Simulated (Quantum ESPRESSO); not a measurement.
# Calculated records

CrCl3: parallel and opposed starts. The structure is trigonal, space group R-3 (No. 148). The conventional cell has a = 5.996 Å, b = 5.996 Å, c = 17.885 Å, α = 90.00°, β = 90.00°, γ = 120.00°. Nearest to Cr lie 6 Cl at 2.35 Å. Cl has 2 Cr at 2.35 Å nearest. Farther neighbours and most contacts between anions are not listed. The calculation used LDA; plane waves with GBRV 1.5 LDA potentials, no spin-orbit coupling (and 1 further level or step) in Quantum ESPRESSO 7.5, with GBRV 1.5 LDA, potential files Cr: cr_lda_v1.5.uspp.F.UPF, Cl: cl_lda_v1.4.uspp.F.UPF, cutoff 544.23 eV, 4×4×4 k-mesh, 50 bands, fermi-dirac occupations, smearing width 0.05 eV, collinear spin, SCF threshold 1.60e-8, mesh matched on, starting moments 3 3 0 0 0 0 0 0 μB in one of its runs. The lowest state found is ferromagnetic (from ferro ++), the largest site moment is 2.65 μB and the next state with moments is antiferromagnetic, 8.81 meV a seeded atom higher. It took 2 runs, 2.8 min in all on 4 MPI ranks of Arm Neoverse V1, shared host (the runs of this entry). Only these 2 starts were compared; other wavevectors, canted and longer-period orders were not. No Hubbard term acts here. In such compounds local and semilocal functionals without one often delocalise the d electrons, and can shrink or lose moments and miss the size, sign and order of the couplings. The run is spin-polarised, with a total moment of 6.00 μB a cell (absolute 6.52).

```
CELL_PARAMETERS angstrom
2.99806 1.73093 5.96174
-2.99806 1.73093 5.96174
0.00000 -3.46186 5.96174
ATOMIC_POSITIONS crystal
Cr 0.33347 0.33347 0.33347
Cr 0.66653 0.66653 0.66653
Cl 0.71899 0.07438 0.43065
Cl 0.92562 0.56935 0.28101
Cl 0.07438 0.43065 0.71899
Cl 0.56935 0.28101 0.92562
Cl 0.28101 0.92562 0.56935
Cl 0.43065 0.71899 0.07438
```

Ba2FeReO6: which magnetic order is lowest. It takes space group Fm-3m (No. 225, cubic). The conventional cell has a = 8.159 Å, b = 8.159 Å, c = 8.159 Å, α = 90.00°, β = 90.00°, γ = 90.00°. Ba has 12 O at 2.89 Å nearest. Nearest to Fe lie 6 O at 2.10 Å. Re has 6 O at 1.98 Å nearest. Nearest to O lie 1 Re at 1.98 Å and 1 Fe at 2.10 Å and 4 Ba at 2.89 Å. Farther neighbours and most contacts between anions are not listed. The calculation used LDA; plane waves with GBRV 1.5 LDA potentials, no spin-orbit coupling (and 1 further level or step) in Quantum ESPRESSO 7.5, with GBRV 1.5 LDA, cutoff 544.23 eV, 4×4×4 k-mesh, 60 bands, fermi-dirac occupations, smearing width 0.05 eV, collinear spin, SCF threshold 2.00e-8, mesh matched on, starting moments 0 0 4 2 0 0 0 0 0 0 μB in one of its runs. The lowest state found is ferrimagnetic (from ferro ++ and ferri +-) and the largest site moment is 3.47 μB. It took 2 runs, 1.9 min in all on 4 MPI ranks of Arm Neoverse V1, shared host (the runs of this entry). 1 start left the typed signs, so such an energy belongs to the state reached, not the one typed. This is the lowest of 2 collinear or spinless starts, no proof of the ground state. The run is spin-polarised, with a total moment of 3.04 μB a cell (absolute 4.85). No Hubbard term acts here. In such compounds local and semilocal functionals without one often delocalise the d electrons, and can shrink or lose moments and miss the size, sign and order of the couplings. The smearing term is large for its width, so states at the Fermi level are partly filled: at this level the cell is a metal or has a gap of a few widths at most.

[Logs and program files are shortened in this print: banners, set-up blocks, solver, clock and traceback lines can be left out without a mark of their own.]

[Logs are printed without paths, hosts, clocks, repeated set-up lines and the standing remarks that a program may print on its own settings, such as how far it seeks lower states.]

[Hosts, paths, dates, database ids (printed as entryN), source tags and the programs' standing remarks are cut or masked in the printed files.]

[Where a cell is said to come from a database of computed structures, the database is the Materials Project.]
